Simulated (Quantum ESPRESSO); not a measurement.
# Calculated records

Some values are withheld and marked by numbers in brackets.

**E(q) of MnRh from supercells**

Symmetry: P4/mmm, No. 123, tetragonal system. Conventional cell: a = 2.779 Å, b = 2.779 Å, c = 3.560 Å, α = 90.00°, β = 90.00°, γ = 90.00°. Nearest to Mn lie 8 Rh at 2.65 Å and 4 Mn at 2.78 Å. Rh has 8 Mn at 2.65 Å and 4 Rh at 2.78 Å nearest. Farther neighbours are not listed.

| Quantity | Value |
| --- | --- |
| method | LDA; plane waves with GBRV 1.5 LDA potentials, no spin-orbit coupling, flat spiral in a supercell (and 1 further level or step) |
| program | Quantum ESPRESSO 7.5 |
| settings of one run | GBRV 1.5 LDA, potential files Mn: mn_lda_v1.5.uspp.F.UPF, Rh: rh_lda_v1.4.uspp.F.UPF, cutoff 462.59 eV, 6×12×6 k-mesh, 76 bands, fermi-dirac occupations, smearing width 0.136 eV, SCF threshold 2.00e-8, q (0, 0, 0) reciprocal lattice, mesh matched on, starting moments 3.5 0 μB |
| cost | 4 runs, 21 min in all on 4 MPI ranks of Arm Neoverse V2, shared host (the runs of this entry) |
| notes | Here b and b* are vectors of the cell in the input, which need not be the conventional cell, and only this direction was probed. The mesh is coarse, so differences of some ten meV can be noise in a metal. |
| lowest point | [1] |
| highest point | q = 0, 0 meV a seeded atom |

Q: Give the missing entries.

[1] lowest point (MnRh): q = 0.5 along b*, -135 meV a seeded atom. The state at q = 0.5 lies 135 meV a seeded atom under the parallel one, with neighbouring cells opposed.

[Hosts, paths, dates, database ids (printed as entryN), source tags and the programs' standing remarks are cut or masked in the printed files.]

[Where a cell is said to come from a database of computed structures, the database is the Materials Project.]
